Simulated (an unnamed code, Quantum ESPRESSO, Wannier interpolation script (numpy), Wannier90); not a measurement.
# Do two codes agree on the Hall response of Fe4N?, part 2 of 2

Aim: run one cell of Fe4N through two programs and see how far the Hall conductivities agree.

unnamed code, and Quantum ESPRESSO with Wannier90; PBE, plane waves, spinors with spin–orbit coupling; Wannier interpolation.

So far. Step 4 (Berry-phase sums): On the meshes from coarse to fine the Hall conductivity along the spin axis at 300 K reads -1485, -2208 and -1603 S/cm. The last step changes it by about 38 %, so the sum is not converged. Step 5 (The state with spin–orbit coupling, Quantum ESPRESSO): The run ends ferromagnetic, in the typed pattern.

## (7) Overlaps, projections and spin matrices

Level of this step: PBE plane-wave DFT on spinors with spin-orbit coupling, PseudoDojo norm-conserving fully relativistic potentials; Wannier functions (Quantum ESPRESSO).

Overlaps between neighbouring points give spreads and the position operator; the spin matrices serve the spin current.

pw2wan.in reads:

```
&inputpp
  outdir = './tmp', prefix = 'w', seedname = 'w'
  write_mmn = .true., write_amn = .true., write_spn = .true., spn_formatted = .true.
/
```

Launch:

```console
OMP_NUM_THREADS=1 mpirun -n 4 pw2wannier90.x -in pw2wan.in > pw2wannier90.out
```

Output:

```text
[excerpt: banner, timings and solver notes left out]
[banner, memory and clock lines left out]
     Reading nscf_save data
     ./tmp/w.save/
     IMPORTANT: XC functional enforced from input :
     Exchange-correlation= PBE
                           (   1   4   3   4   0   0   0)
     Any further DFT definition will be discarded
     Please, verify this is what you really want
     Reading collected, re-writing distributed wavefunctions
      Spin CASE ( non-collinear )
  Wannier mode is: standalone
  -----------------
  *** Reading nnkp
  -----------------
[...]
0.000000    0.500000    0.500000  1  1  1    1.000000
[... cut ...]
  *** Compute  A projections
  Number of local k points =       64
  AMN calculated
  ---------------
  *** Compute  M
  ---------------
  Number of local k points =       64
  MMN calculated
  ------------------
  *** Compute  Spin
  ------------------
  Number of local k points =       64
  SPIN calculated
  *** Orbital terms are not computed
  *** SHC terms are not computed
  ----------------
  *** Write bands
  ----------------
  *** Plot info is not printed
  *** Parity info is not printed
  ------------
  *** Stop pp
  ------------
     Internal routines:
     Internal routines:
```

## (8) Wannier90

The subspace is chosen for smoothness across the zone with the frozen states kept; with no localisation steps the functions are the projections of the trial orbitals on that subspace.

w.win reads:

```
num_wann = 80
num_bands = 162
exclude_bands = 1-32
dis_win_max = 71.98
dis_froz_max = 22.11
dis_num_iter = 40
dis_conv_tol = 1e-7
dis_mix_ratio = 0.8
num_iter = 0
conv_tol = 1e-6
conv_window = 4
num_print_cycles = 50
guiding_centres = true
spinors = true
spn_formatted = true
write_u_matrices = true
begin projections
f=0.000000,0.500000,0.500000:s;p;d
f=0.500000,0.500000,0.000000:s;p;d
f=0.500000,0.000000,0.500000:s;p;d
f=0.000000,0.000000,0.000000:s;p;d
f=0.500000,0.500000,0.500000:s;p
end projections
begin unit_cell_cart
ang
 3.67367300 0.00000000 0.00000000
 0.00000000 3.67367300 0.00000000
 0.00000000 0.00000000 3.67367300
end unit_cell_cart
begin atoms_frac
Fe 0.00000000 0.50000000 0.50000000
Fe 0.50000000 0.50000000 0.00000000
Fe 0.50000000 0.00000000 0.50000000
Fe 0.00000000 0.00000000 0.00000000
N 0.50000000 0.50000000 0.50000000
end atoms_frac
mp_grid = 4 4 4
begin kpoints
 0.0000000000 0.0000000000 0.0000000000
 0.0000000000 0.0000000000 0.2500000000
 0.0000000000 0.0000000000 0.5000000000
 ... (the rest of the uniform mesh)
end kpoints
```

Launch:

```console
OMP_NUM_THREADS=1 mpirun -n 4 wannier90.x w > wannier90.out
```

Output:

```text
[excerpt: banners, tables of k-points and intermediate centres left out]
                                    SYSTEM
                                    ------
                              Lattice Vectors (Ang)
                    a_1     3.673673   0.000000   0.000000
                    a_2     0.000000   3.673673   0.000000
                    a_3     0.000000   0.000000   3.673673
                   Unit Cell Volume:      49.57943  (Ang^3)
                        Reciprocal-Space Vectors (Ang^-1)
                    b_1     1.710328   0.000000   0.000000
[...]
 All done: wannier90 exiting
```

Wannier90's subspace iteration was stopped at its cap, which is common practice; the check of the interpolation is the first test of the model.

Read from the output:

```yaml
gauge_invariant_spread: 41.09 Å²
diagonal_spread: 1.62e-6 Å²
off_diagonal_spread: 33.75 Å²
total_spread: 74.84 Å²
```

Interpolated by postw90 (geninterp) along a path through the zone, the model misses the run's bands near the Fermi energy by 6.7 meV r.m.s. (102 meV at most).

## (9) Interpolation on dense meshes

The same sums are made on Wannier90's model.

A script takes Wannier90's subspace and gauge as they are, with no iterations of its own, and reads the exact spin matrices. Pairs of states closer than 0.02 eV are damped in the spin and orbital sums (the key broadening serves the optics alone). Meshes are rounded to multiples of the Wannier mesh, and the results are averaged over the point group, which imposes its zeros and equalities. The key l_leaves_out drops the listed p shells from the orbital operator. Vectors are given as (σ_yz, σ_zx, σ_xy). The axis is that of the majority spin, which the programs print as a positive magnetization (up less down electrons); the magnetic moment of electrons points against their spin, so papers that count along it give the other sign.

berry.in reads:

```
seed = w
model = wannier90
reduce_mesh = true
fermi_energy = 19.10596
temperature = 300
threads = 4
electrons = 37
moments = 1.391 1.390 -0.000  1.391 1.391 -0.000  1.390 1.391 -0.000  1.886 1.886 -0.000  0.024 0.024 0.000
meshes = 16 16 16  32 32 32  48 48 48
outer_window = 0.5 71.98
frozen_window = 0.5 22.11
l_leaves_out = 2 5 8 11  # p shells of the metals
broadening = 0.2
plane = -0.5 -0.0 -0.5  1 0 0  0 0 1
plane_points = 61
node_window = 0.2
node_mesh = 10
```

Launch:

```console
python berry.py berry.in
```

Output:

```text
Wannier interpolation of Berry-phase quantities

 bands 162, functions 80, k-points 64 (4 4 4), neighbours 6
 states in the outer window: 152 to 161; frozen: 48 to 51
 subspace: Omega_I = 41.0925 A^2 [...]; least singular value of the projections 2.39e-01; [...]; share on the trial orbitals 0.9877
 total spread 74.8401 A^2
   n      centre (A)                     spread (A^2)
   1    0.0000    1.8368    1.8368     1.5675
   2    0.0000    1.8368    1.8368     1.5675
   3    0.0000    1.8368    1.8368     1.5201
   4    0.0000    1.8368    1.8368     1.5201
   5    0.0000    1.8368    1.8368     1.5328
   6    0.0000    1.8368    1.8368     1.5328
[...]
sums are averaged over 8 operations of the point group (4 with time reversal)
 Fermi level of the model for 37 electrons at 300 K: 19.1195 eV (+14 meV from the typed one)
 model ready after 28 s

 anomalous Hall conductivity at the Fermi level (S/cm)
   mesh            T = 0: yz          zx          xy    |  T: yz          zx          xy       seconds   points summed
   16   16   16       -902.0      -902.0         0.0  |     -1085.3     -1085.3         0.0      22.2      4096
   32   32   32      -1252.7     -1252.7         0.0  |     -1356.4     -1356.4         0.0      37.1      6720
   48   48   48      -1095.0     -1095.0         0.0  |     -1134.1     -1134.1         0.0     104.4     19264
 mesh 16 16 16: spin Hall z:xy x:yz y:zx    -129.2     -54.3    -134.1; orbital    2152.8    2079.0    2020.6; Nernst  -3.859  -3.859   0.000
 mesh 32 32 32: spin Hall z:xy x:yz y:zx    -124.2     -47.1     -64.8; orbital    2121.4    2098.7    2088.5; Nernst  -8.690  -8.690   0.000
 mesh 48 48 48: spin Hall z:xy x:yz y:zx     -98.1     -50.2     -67.7; orbital    2092.3    2069.8    2059.1; Nernst  -3.264  -3.264   0.000
 largest part removed by the averaging on the shifted mesh 16 16 16 (noise of model and mesh): ahc 16, shc 95, ohc 170

 at the Fermi level, T = 300 K: states below 37.000, density of states 6.812 /eV a cell
 anomalous Nernst conductivity yz zx xy (A/(m K)):    -3.264    -3.264     0.000
 plasma energies xx yy zz (eV):    4.151    4.151    4.149
 spin moment of the model (muB):    6.598    6.598    0.000
 orbital moment about the atoms (muB):   0.2029   0.2029   0.0000
 spin Hall conductivity ((hbar/e) S/cm); rows current, columns field
   x         0.0        0.0      -87.7
             0.0        0.0      -50.2
            88.4       67.7        0.0
   y         0.0        0.0       50.2
             0.0        0.0       87.7
           -67.7      -88.4        0.0
   z        36.2      -98.1        0.0
            98.1      -36.2        0.0
             0.0        0.0        0.0
 orbital (atom-centred) Hall conductivity ((hbar/e) S/cm); rows current, columns field
   x         0.0        0.0      -13.0
             0.0        0.0     2069.8
            -2.9    -2059.1        0.0
   y         0.0        0.0    -2069.8
             0.0        0.0       13.0
          2059.1        2.9        0.0
   z        18.9     2092.3        0.0
         -2092.3      -18.9        0.0
             0.0        0.0        0.0
[...]
curvature map on 61 x 61 points: largest |Omega| x y z (A^2)     9270.4      178.3     7334.1

 touching points of neighbouring bands within 0.2 eV: 40 found (42 s; the search isn't exhaustive)
    k (fractional)              lower band  E-EF (eV)  Chern number
   0.0110   0.0110   0.0000       38       0.160 line or unresolved
   0.2188   0.2188   0.2223       36       0.068 line or unresolved
   0.2185   0.2185  -0.1668       36       0.059 line or unresolved
  -0.1169   0.1169  -0.1612       38       0.180 line or unresolved
   0.1168  -0.1168  -0.1612       38       0.180 line or unresolved
  -0.1333  -0.2432   0.1917       37       0.034 line or unresolved
  -0.2432  -0.1333   0.1917       37       0.034 line or unresolved
  -0.3776   0.2693   0.2450       37       0.076 line or unresolved
   0.2693  -0.3776   0.2450       37       0.076 line or unresolved
  -0.0696  -0.3316   0.2605       38       0.070 line or unresolved
  -0.3316  -0.0696   0.2605       38       0.070 line or unresolved
  -0.1460   0.1460  -0.0957       38       0.182 line or unresolved
   0.1460  -0.1460  -0.0957       38       0.182 line or unresolved
  -0.2075   0.2075   0.2230       36       0.066 line or unresolved
   0.2076  -0.2076   0.2230       36       0.066 line or unresolved
  -0.1396   0.2181  -0.2167       37       0.040 line or unresolved
   0.2181  -0.1396  -0.2167       37       0.040 line or unresolved
   0.2106  -0.2823  -0.1691       37       0.073 line or unresolved
  -0.2823   0.2106  -0.1691       37       0.073 line or unresolved
   0.1610   0.1610   0.0000       38       0.164 line or unresolved
   0.2524  -0.2524   0.0509       37      -0.067 line or unresolved
  -0.2524   0.2524   0.0509       37      -0.067 line or unresolved
  -0.3794   0.3794  -0.1733       37       0.074 line or unresolved
   0.3794  -0.3794  -0.1733       37       0.074 line or unresolved
  -0.1983  -0.2771  -0.1776       37       0.073 line or unresolved
  -0.2771  -0.1983  -0.1776       37       0.073 line or unresolved
   0.1983   0.2771  -0.1776       37       0.073 line or unresolved
   0.2771   0.1983  -0.1776       37       0.073 line or unresolved
   0.0164   0.2947  -0.5000       36      -0.119 line or unresolved
   0.2947   0.0164  -0.5000       36      -0.119 line or unresolved
  -0.2664   0.1366  -0.2334       37       0.059 line or unresolved
   0.1366  -0.2664  -0.2334       37       0.059 line or unresolved
  -0.2474  -0.2474  -0.1095       38       0.037 line or unresolved
  -0.4950  -0.4950   0.0000       36      -0.005 line or unresolved
  -0.2667  -0.2667   0.1081       37       0.047 line or unresolved
  -0.0175   0.3420   0.3300       36      -0.081 line or unresolved
   0.3420  -0.0175   0.3300       36      -0.081 line or unresolved
  -0.2930  -0.1551   0.1424       38       0.072 line or unresolved
  -0.1551  -0.2930   0.1424       38       0.072 line or unresolved
   0.4796  -0.1349   0.5000       37       0.010 line or unresolved

 done after 267 s
```

It took 4.5 min on 4 threads; peak memory 1.1 GiB; 13 min of CPU time.

The model follows the run's bands within 1.5 eV of the Fermi energy to 6.7 meV r.m.s. and 102 meV at worst, inside the 50 and 400 meV that were set as limits.

On the meshes from coarse to fine the Hall conductivity along the spin axis at 300 K reads -1535, -1918 and -1604 S/cm. The last step changes it by about 20 %, so the sum is not converged.

## (10) Side by side

Potentials: norm-conserving in the unnamed code, norm-conserving in Quantum ESPRESSO (the same PseudoDojo files). Cutoffs 980 and 1047.6 eV, self-consistent meshes 6×6×6 and 6×6×6, smearing 0.05 and 0.05 eV.

```csv
quantity,unnamed code,Quantum ESPRESSO
Hall conductivity along the spin axis (S/cm),-1603,-1604
"miss along the path near the Fermi energy, r.m.s. (eV)",0.004759,0.0067
```

The runs together, line yz. The anomalous Hall conductivity, yz by shift of the Fermi energy, zero at the neutral filling:

```csv
shift of the Fermi energy (eV),unnamed code (S/cm),Quantum ESPRESSO (S/cm)
-1.50,-270,-306
-1.40,-946,-952
-1.35,-842,-835
-1.25,-242,-185
-1.20,-150,-138
-1.10,-77.6,-49.8
-1.00,-187,-184
-0.95,-332,-340
-0.85,-271,-216
-0.75,-481,-506
-0.70,-609,-632
-0.60,-353,-365
-0.55,-234,-226
-0.45,-116,-123
-0.35,-244,-333
-0.30,-262,-485
-0.20,-622,-916
-0.10,-1181,-1234
-0.05,-1220,-1371
0.00,-1134,-1134
0.05,-1006,-936
0.10,-1037,-882
0.20,-796,-620
0.30,-563,-702
0.35,-569,-611
0.45,-450,-472
0.55,-574,-596
0.60,-693,-671
0.70,-489,-540
0.75,-436,-554
0.85,-659,-552
0.95,-626,-428
1.00,-780,-320
1.10,-211,-286
1.20,4.4,4.7
1.25,-215,-218
1.35,-904,-500
1.40,-776,-425
1.50,-244,-59.3
```

## (11) Results

* Hall conductivity along the spin axis, the unnamed code: -1603 S/cm
* Hall conductivity along the spin axis, Quantum ESPRESSO: -1604 S/cm

In words: The Hall conductivities, -1603 and -1604, differ by 0.062 % of the larger, which lies inside the last mesh step of the sums (605), so no difference between the programs is shown. In doubt for the unnamed code: the Hall value (not converged in the mesh). A shift of the Fermi energy by ±0.1 eV moves the largest component of the unnamed-code model between -1220 and -1006 S/cm. In doubt for Quantum ESPRESSO: the Hall value (not converged in the mesh). Over the scan the two curves (yz) lie furthest apart at a shift of -0.25 eV (-292 against -813), which is 38 % of the larger curve's peak. Both models are summed by one script on like meshes, so this tests the states and the Wannier functions, not the sum. The spin operators differ too: projected for the unnamed code, exact for Quantum ESPRESSO. postw90, at 0 K, on coarse meshes and at the typed Fermi energy, gives a Hall vector of (-361, -361, 0) S/cm on 12×12×12; sums at 0 K on such meshes scatter widely, and this one lies far from the dense value. The self-consistent runs give net moments of 9.29 and 9.31 μB a cell. No headline spin Hall value is taken, since the listed components don't have their spin along these moments. Only the intrinsic part is computed; wherever there are carriers, scattering adds side-jump and skew parts of either sign. The typed magnetic state was kept; it was not shown to be the lowest, and a real sample may order otherwise. The cell comes from a database of computed structures and need not be a phase that has been made.

[Logs and program files are shortened in this print: banners, set-up blocks, solver, clock and traceback lines can be left out without a mark of their own.]

[Logs are printed without paths, hosts, clocks, repeated set-up lines and the standing remarks that a program may print on its own settings, such as how far it seeks lower states.]

[Hosts, paths, dates, database ids (printed as entryN), source tags and the programs' standing remarks are cut or masked in the printed files.]

[Where a cell is said to come from a database of computed structures, the database is the Materials Project.]

[Lattice constants of own cells that a recipe calls measured were typed without a cited source.]

[This study's Quantum ESPRESSO runs used version 7.5.]
